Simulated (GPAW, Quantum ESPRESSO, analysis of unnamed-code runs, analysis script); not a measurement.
## Where V_O puts its levels in Li2O (Fm-3m) (GPAW)

At which Fermi levels does V_O in Li2O (Fm-3m) change its charge? Model: a cell of 81 host atoms with 1 O taken out.

Method: GPAW plane-wave PAW DFT, PBEsol, in GPAW 26.7.0.

## Step 1: The structure

The cell holds 80 atoms: 54 Li and 26 O. Cell: a = 9.719 Å, b = 9.719 Å, c = 9.719 Å, α = 60.0°, β = 60.0°, γ = 60.0°. It derives from Li2O (space group Fm-3m). Nearest the centre at fractional (0.667, 0.333, 0.667): Li44 at 1.98 Å, Li68 at 1.98 Å, Li62 at 1.98 Å, Li34 at 1.98 Å, Li40 at 1.98 Å, Li58 at 1.98 Å, Li31 at 1.98 Å, Li71 at 1.98 Å.

Coordinates:

```xyz
80
Lattice="0.0000 6.8726 6.8726 6.8726 0.0000 6.8726 6.8726 6.8726 0.0000" Properties=species:S:1:pos:R:3 pbc="T T T"
Li    3.4363    3.4363    3.4363
Li    1.1454    1.1454    1.1454
O     0.0000    0.0000    0.0000
Li    5.7272    5.7272    3.4363
Li    3.4363    3.4363    1.1454
O     2.2909    2.2909    0.0000
Li    8.0180    8.0180    3.4363
Li    5.7272    5.7272    1.1454
O     4.5817    4.5817    0.0000
Li    5.7272    3.4363    5.7272
Li    3.4363    1.1454    3.4363
O     2.2909    0.0000    2.2909
Li    8.0180    5.7272    5.7272
Li    5.7272    3.4363    3.4363
O     4.5817    2.2909    2.2909
Li   10.3089    8.0180    5.7272
Li    8.0180    5.7272    3.4363
O     6.8726    4.5817    2.2909
Li    8.0180    3.4363    8.0180
Li    5.7272    1.1454    5.7272
O     4.5817    0.0000    4.5817
Li   10.3089    5.7272    8.0180
Li    8.0180    3.4363    5.7272
O     6.8726    2.2909    4.5817
Li   12.5997    8.0180    8.0180
Li   10.3089    5.7272    5.7272
O     9.1634    4.5817    4.5817
Li    3.4363    5.7272    5.7272
Li    1.1454    3.4363    3.4363
O     0.0000    2.2909    2.2909
Li    5.7272    8.0180    5.7272
Li    3.4363    5.7272    3.4363
O     2.2909    4.5817    2.2909
Li    8.0180   10.3089    5.7272
Li    5.7272    8.0180    3.4363
O     4.5817    6.8726    2.2909
Li    5.7272    5.7272    8.0180
Li    3.4363    3.4363    5.7272
O     2.2909    2.2909    4.5817
Li    8.0180    8.0180    8.0180
Li    5.7272    5.7272    5.7272
O     4.5817    4.5817    4.5817
Li   10.3089   10.3089    8.0180
Li    8.0180    8.0180    5.7272
O     6.8726    6.8726    4.5817
Li    8.0180    5.7272   10.3089
Li    5.7272    3.4363    8.0180
O     4.5817    2.2909    6.8726
Li   10.3089    8.0180   10.3089
Li    8.0180    5.7272    8.0180
O     6.8726    4.5817    6.8726
Li   12.5997   10.3089   10.3089
Li   10.3089    8.0180    8.0180
O     9.1634    6.8726    6.8726
Li    3.4363    8.0180    8.0180
Li    1.1454    5.7272    5.7272
O     0.0000    4.5817    4.5817
Li    5.7272   10.3089    8.0180
Li    3.4363    8.0180    5.7272
O     2.2909    6.8726    4.5817
Li    8.0180   12.5997    8.0180
Li    5.7272   10.3089    5.7272
O     4.5817    9.1634    4.5817
Li    5.7272    8.0180   10.3089
Li    3.4363    5.7272    8.0180
O     2.2909    4.5817    6.8726
Li    8.0180   10.3089   10.3089
Li    5.7272    8.0180    8.0180
O     4.5817    6.8726    6.8726
Li   10.3089   12.5997   10.3089
Li    8.0180   10.3089    8.0180
Li    8.0180    8.0180   12.5997
Li    5.7272    5.7272   10.3089
O     4.5817    4.5817    9.1634
Li   10.3089   10.3089   12.5997
Li    8.0180    8.0180   10.3089
O     6.8726    6.8726    9.1634
Li   12.5997   12.5997   12.5997
Li   10.3089   10.3089   10.3089
O     9.1634    9.1634    9.1634
```

Screening for the image-charge correction: ε∞ = 2.94, ε0 = 7.43, from a response run on this crystal (DFPT, PBEsol, ph.x of Quantum ESPRESSO) at that run's own cell.

The cell's shortest repeat is 9.7 Å.

## Step 2: GPAW: the charge states

Each charge needs its own total energy at its own relaxed structure. GPAW starts from the structures that Quantum ESPRESSO relaxed in the same cell. A uniform background keeps charged cells neutral.

Method: GPAW plane-wave PAW DFT, PBEsol. One state in full; the table below says how the others differ.

Contents of run.py:

```python
import numpy as np
from ase.io import read, write
from ase.parallel import parprint, world
from gpaw import GPAW, PW
from gpaw import setup_paths
from ase.optimize import BFGS

setup_paths.insert(0, '.')
atoms = read('POSCAR')
calc = GPAW(mode=PW(550),
            xc='PBEsol',
            kpts=[[0.25, 0.25, 0.25]],
            charge=2,
            occupations={'name': 'fermi-dirac', 'width': 0.001},
            nbands=112,
            convergence={'density': 1e-05, 'forces': 0.001},
            maxiter=150,
            symmetry='off',
            txt='gpaw.txt')
atoms.calc = calc
opt = BFGS(atoms, trajectory='relax.traj', logfile='-')
done = opt.run(fmax=0.025, steps=80)
parprint('Converged:', done)
energy = atoms.get_potential_energy()
forces = atoms.get_forces()
parprint(f'Energy: {energy:.6f} eV, largest force {np.linalg.norm(forces, axis=1).max():.4f} eV/A')
calc.write('gs.gpw')
write('final.xyz', atoms)
for s in range(calc.get_number_of_spins()):
    parprint('Levels (eV), spin', s, calc.get_eigenvalues(kpt=0, spin=s)[-16:].round(3))
field = calc.get_electrostatic_potential()
if world.rank == 0:
    np.save('potential.npy', field)
field = calc.get_pseudo_density()
if world.rank == 0:
    np.save('density.npy', field)
```

Contents of POSCAR:

```
Li O  Li O  Li O  Li O  Li O  Li O  Li O  Li O  Li O  Li O  Li O  Li O  Li O  Li O  Li O  Li O  Li O  Li O  Li O  Li O  Li O  Li O  Li O  Li O  Li O  Li O 
 1.0000000000000000
     0.0000000000000000    6.8725859230957198    6.8725859230957198
     6.8725859230957198    0.0000000000000000    6.8725859230957198
     6.8725859230957198    6.8725859230957198    0.0000000000000000
 Li  O   Li  O   Li  O   Li  O   Li  O   Li  O   Li  O   Li  O   Li  O   Li  O   Li  O   Li  O   Li  O   Li  O   Li  O   Li  O   Li  O   Li  O   Li  O   Li  O   Li  O   Li  O   Li  O   Li  O   Li  O   Li  O  
   2   1   2   1   2   1   2   1   2   1   2   1   2   1   2   1   2   1   2   1   2   1   2   1   2   1   2   1   2   1   2   1   2   1   2   1   2   1   2   1   2   1   2   1   2   1   4   1   2   1   2   1
Direct
  0.2509970315657603  0.2488761830859180  0.2507595746296244
  0.0848608429236954  0.0795127805757143  0.0847970480156140
[... 28 atom lines left out ...]
  0.5701912800829890  0.2363024332327471  0.5697158721121273
[... 2 atom lines left out ...]
  0.5700370466551167  0.2372795554072318  0.9564913040030697
[... 5 atom lines left out ...]
  0.5703972963224339  0.6228656792218700  0.5700019761231767
[... 3 atom lines left out ...]
  0.3765830601556661  0.4297970884707344  0.7638703699071614
  0.3356963574649769  0.3330667042186241  0.6667526021238196
[... 8 atom lines left out ...]
  0.3356629386168631  0.6644214202009422  0.6667719593515694
[... 2 atom lines left out ...]
  0.6670666980745048  0.0024302426958520 -0.0023757046208880
  0.9580987969823525  0.2362424080872282  0.5698498165221577
[... 3 atom lines left out ...]
  0.7640313911770578  0.0437511968731221  0.7628271240648947
[... 5 atom lines left out ...]
  0.7642373128209552  0.4299212481957764  0.3767822906585289
  0.6670805716033982  0.3332759346645876  0.3354604817304774
[... 1 atom line left out ...]
  0.7642540806370522  0.4306861416977660  0.7638836232465591
[... 8 atom lines left out ...]
  0.6671041668135785  0.6646753007021390  0.6667849585709681
```

Launch:

```bash
> gpaw-setup -f PBEsol Li O
> OMP_NUM_THREADS=1 mpirun -n 4 gpaw python run.py > stdout
```

The program printed:

```text
[shortened: banners, details of potentials and solvers, and blank lines are left out]
Input parameters:
  mode=PW(ecut=550.0),
  charge=2,
  convergence={'density': 1e-05, 'forces': 0.001},
  kpts=KPoints(kpts=array([[0.25, 0.25, 0.25]])),
  maxiter=150,
  nbands=112,
  occupations=Occupations(name='fermi-dirac', width=0.001),
  symmetry=Symmetry(point_group=False, time_reversal=False),
  xc=XC(name='PBEsol')
Atoms  # Å, Bohr magnetons
|    | symbol |         x |         y |         z |    initial magnetic moments |
|  0 |     Li |  3.433790 |  3.448365 |  3.435422 | ( 0.0000,  0.0000,  0.0000) |
[...]
Unit cell  # Å
| periodic |        x |        y |        z |  lengths |    angles |
|      yes | 0.000000 | 6.872586 | 6.872586 | 9.719304 | 60.000000 |
|      yes | 6.872586 | 0.000000 | 6.872586 | 9.719304 | 60.000000 |
|      yes | 6.872586 | 6.872586 | 0.000000 | 9.719304 | 60.000000 |
Number of symmetries: 1
|   | kind |            matrix            |
| 0 |  E   |  1, 0, 0,  0, 1, 0,  0, 0, 1 |
BZ-sampling:
  Number of BZ points: 1
  Number of IBZ points: 1
K-points  # in reciprocal-cell coordinates
|   |                                coordinates |     weight |
| 0 | (  0.25000000,   0.25000000,   0.25000000) | 1.00000000 |
Plane wave coefficients: 19032
Cutoff: 550.0 eV
Spin-components: 1 (collinear spins)
Bands:           112
Projectors:      400
Spin-degeneracy: 2
Datatype:        complex128
Density:
  Valence electrons: 210.0
  Components: 1
  Grid points: [54 54 54]
  Charge: 2.0  # |e|
Potential:
  Grid points: [54 54 54]
species:
  Li:
    valence: 1
[...]
|iter:   2| | -408.539136 | -1.08 | -0.72 |      |
|iter:   3| | -392.189564 | -0.79 | -0.78 |      |
|iter:   4| | -392.476826 | -1.81 | -1.20 |      |
[...]
|iter:  10| | -392.758711c| -7.26 | -4.45 |      |
|iter:  11| | -392.758711c| -7.95c| -4.89 |      |
|iter:  12| | -392.758711c| -8.05c| -5.42c|      |
|iter:  13| | -392.758711c| -8.60c| -5.85c|-4.35c|
Converged in 13 steps
[...]
Energy contributions relative to reference atoms: (reference = -63739.077498)
Energy contributions:
  Kinetic:         410.509150
  Coulomb:        -382.995664
  Zero:              3.185008
  External:          0.000000
  Xc:             -423.457205
  Entropy:          -0.000000
[...]
Free energy:    -392.758711
  Extrapolated:   -392.758711
[...]
Fermi level: 2.477
[...]
| band index |      eig [eV] | occ [0-2] |
|          0 |       -14.124 |     2.000 |
[...]
Gap: 2.694 eV
[...]
Forces  # eV/Ang
|        x |        y |        z |
|  0.00254 | -0.00772 |  0.00292 |  # Li   0
[...]
SCF iterations
|iter     | |      energy | eigst |  dens |force |
[...]
Converged in 8 steps
[...]
Energy contributions relative to reference atoms: (reference = -63739.077498)
Energy contributions:
  Kinetic:         410.366181
  Coulomb:        -382.891575
  Zero:              3.185896
  External:          0.000000
  Xc:             -423.419860
  Entropy:          -0.000000
[...]
Free energy:    -392.759358
  Extrapolated:   -392.759358
[...]
Fermi level: 2.477
[...]
| band index |      eig [eV] | occ [0-2] |
|          0 |       -14.128 |     2.000 |
[...]
Gap: 2.666 eV
[...]
Forces  # eV/Ang
|        x |        y |        z |
|  0.00157 |  0.00036 |  0.00235 |  # Li   0
[key lines of the parts left out:]
dipole moment: (13.682983, -96.190158, 15.066013)  # |e|*Ang
```

Run time: 87 s. Hardware: 4 MPI ranks of Arm Neoverse V2, shared host; peak memory 1.8 GiB.

The runs, on 4 MPI ranks of Arm Neoverse V2, shared host:

```
charge  moment held (μB)                k-points    occupations    outcome  force calls  largest force component (eV/Å)     time
    +2           no spin  one point at (¼, ¼, ¼)  0.001 eV wide  converged            3                           0.011     87 s
     0           no spin  one point at (¼, ¼, ¼)  0.001 eV wide  converged            1                           0.022     41 s
    −1                 1  one point at (¼, ¼, ¼)  0.001 eV wide  converged            3                          0.0097  3.5 min
    +1                 1  one point at (¼, ¼, ¼)  0.001 eV wide  converged            1                           0.017     95 s
```

## Step 3: Corrections and levels

A charged cell interacts with its periodic copies and the background. The energy of a point charge, screened by the host's static dielectric constant, removes the leading part. The potential at far atoms (Gaussian weight of 0.7 Å), less the host's and less the model's, gives a shift, which enters times the charge.

The host is the defect-free supercell at the same k-points; band edges come from the unit cell, dense mesh. Chemical potentials: Li (bcc) and O (O2 molecule), in the same program.

GPAW, by state, in eV:

| charge | moment (μB) | energy over the host, electrons at the valence top | point-charge term | shift at far sites | its spread | correction |
| --- | --- | --- | --- | --- | --- | --- |
| +2 | 0 | 7.142 | 1.294 | -0.183 | 0.081 | 0.927 |
| 0 | 0 | 11.776 | 0.000 | -0.124 | 0.025 | 0.000 |
| −1 | 1 | 16.980 | 0.323 | -0.037 | 0.024 | 0.361 |
| +1 | 1 | 9.073 | 0.323 | -0.136 | 0.045 | 0.188 |

Potentials at atomic sites for charge +2, some of the atoms:

```
atom  distance from the model charge, at the starting site (Å)  potential less the host's (eV)  point-charge model (eV)
Li40                                                     2.297                          -0.417                   -0.462
Li31                                                     2.304                          -0.428                   -0.457
 O45                                                     3.219                          -0.151                   -0.045
 O80                                                     3.224                          -0.149                   -0.043
Li41                                                     3.847                          -0.078                    0.105
Li13                                                     3.850                          -0.074                    0.105
Li16                                                     3.852                          -0.073                    0.105
 Li5                                                     3.854                          -0.072                    0.106
Li75                                                     3.856                          -0.075                    0.106
 O30                                                     4.600                          -0.138                    0.220
Li17                                                     4.989                           0.061                    0.180
Li79                                                     4.993                           0.061                    0.180
 Li1                                                     4.994                           0.069                    0.180
 O12                                                     5.609                           0.037                    0.218
Li32                                                     5.947                           0.126                    0.226
Li25                                                     5.959                          -0.042                    0.268
```

Levels between the charges obtained, the lowest state of each, in eV from the valence top:

```
  level  corrected  uncorrected
(+2/+1)      1.191        1.931
 (+1/0)      2.516        2.703
 (0/−1)      5.565        5.204
```

Limit set by the element alone; other compounds of these elements are not counted. Chemical potentials from the elements' reference states: Li 0.00 eV, O -5.58 eV. Formation energy by charge state (Li-rich; gap 4.87 eV):

```csv
charge,at valence top (eV),at conduction bottom (eV),correction included (eV)
+2,-2.74,7.00,0.93
+1,-1.55,3.32,0.19
0,0.97,0.97,0.00
−1,6.53,1.66,0.36
```

| Fermi level (eV) | lowest formation energy (eV) |
| --- | --- |
| 0.00 | -2.74 |
| 0.44 | -1.86 |
| 0.88 | -0.97 |
| 1.33 | -0.22 |
| 1.77 | 0.22 |
| 2.21 | 0.66 |
| 2.66 | 0.97 |
| 3.10 | 0.97 |
| 3.54 | 0.97 |
| 3.99 | 0.97 |
| 4.43 | 0.97 |
| 4.87 | 0.97 |

Limit set by the element alone; other compounds of these elements are not counted. Chemical potentials from the elements' reference states: O 0.00 eV, Li -2.79 eV. Formation energy by charge state (O-rich; gap 4.87 eV):

| charge | at valence top (eV) | at conduction bottom (eV) | correction included (eV) |
| --- | --- | --- | --- |
| +2 | 2.84 | 12.58 | 0.93 |
| +1 | 4.03 | 8.90 | 0.19 |
| 0 | 6.55 | 6.55 | 0.00 |
| −1 | 12.11 | 7.24 | 0.36 |

(Fermi level (eV), lowest formation energy (eV)): (0.00, 2.84), (0.44, 3.72), (0.88, 4.61), (1.33, 5.36), (1.77, 5.80), (2.21, 6.24), (2.66, 6.55), (3.10, 6.55), (3.54, 6.55), (3.99, 6.55), (4.43, 6.55), (4.87, 6.55)

## Step 4: Summary of results

```json
{
 "gap of the host": "4.87 eV",
 "level (plus 2/plus 1)": "1.19 eV above the valence top",
 "level (plus 1/0)": "2.52 eV above the valence top",
 "formation energy at charge plus 2, Fermi level at the valence top, the exchanged atoms from their elements": "2.84 eV",
 "formation energy at charge plus 1, Fermi level at the valence top, the exchanged atoms from their elements": "4.03 eV",
 "formation energy at charge 0, Fermi level at the valence top, the exchanged atoms from their elements": "6.55 eV"
}
```

What this shows: With GPAW, V_O has (+2/+1) at 1.19 and (+1/0) at 2.52 eV above the valence top, in a gap of 4.87 eV (charges −1 to +2 were run). The largest correction, 0.927 eV at charge +2, is 1.294 eV from the point charge and -0.367 eV from the shift. Of the steps between neighbouring charges, (0/−1) (5.56 eV) lies outside the gap. Where such a step puts a carrier into a host band, it costs more at these k-points than at the band edge (no band-filling term is applied), and its value means little; where the carrier stays bound, the too small gap or a large relaxation puts the step outside. At charge −1 the highest filled level, taken at these k-points, reaches the height of the host's conduction bottom or passes it, so a bound state there is at best a resonance with the band. The potential shift scatters over the far sites; times the charge that is up to 0.16 eV, a measure of how far the corrections hold. Under Li-rich conditions the lowest formation energy of the charges run is negative for Fermi levels from 0.00 to 1.55 eV. The elemental reference is the O2 molecule, taken at 0 K, with no correction of the binding and no zero-point energy. What this leaves open: one k-point off the zone centre stands for the whole zone; PBEsol makes the gap too small and tends to spread out bound carriers.

[Logs are printed without paths, hosts, clocks, repeated set-up lines and the standing remarks that a program may print on its own settings, such as how far it seeks lower states.]

[Hosts, paths, dates, database ids (printed as entryN), source tags and the programs' standing remarks are cut or masked in the printed files.]

[Where a table of states has a column of steps, it counts the stored structures, which are thinned; the runs took as many ionic steps or more.]

[For some hosts the program warned that the k-mesh of the response run may be too coarse for force constants and the static dielectric constant; such warnings are not shown here.]

[This study's Quantum ESPRESSO runs used version 7.5.]
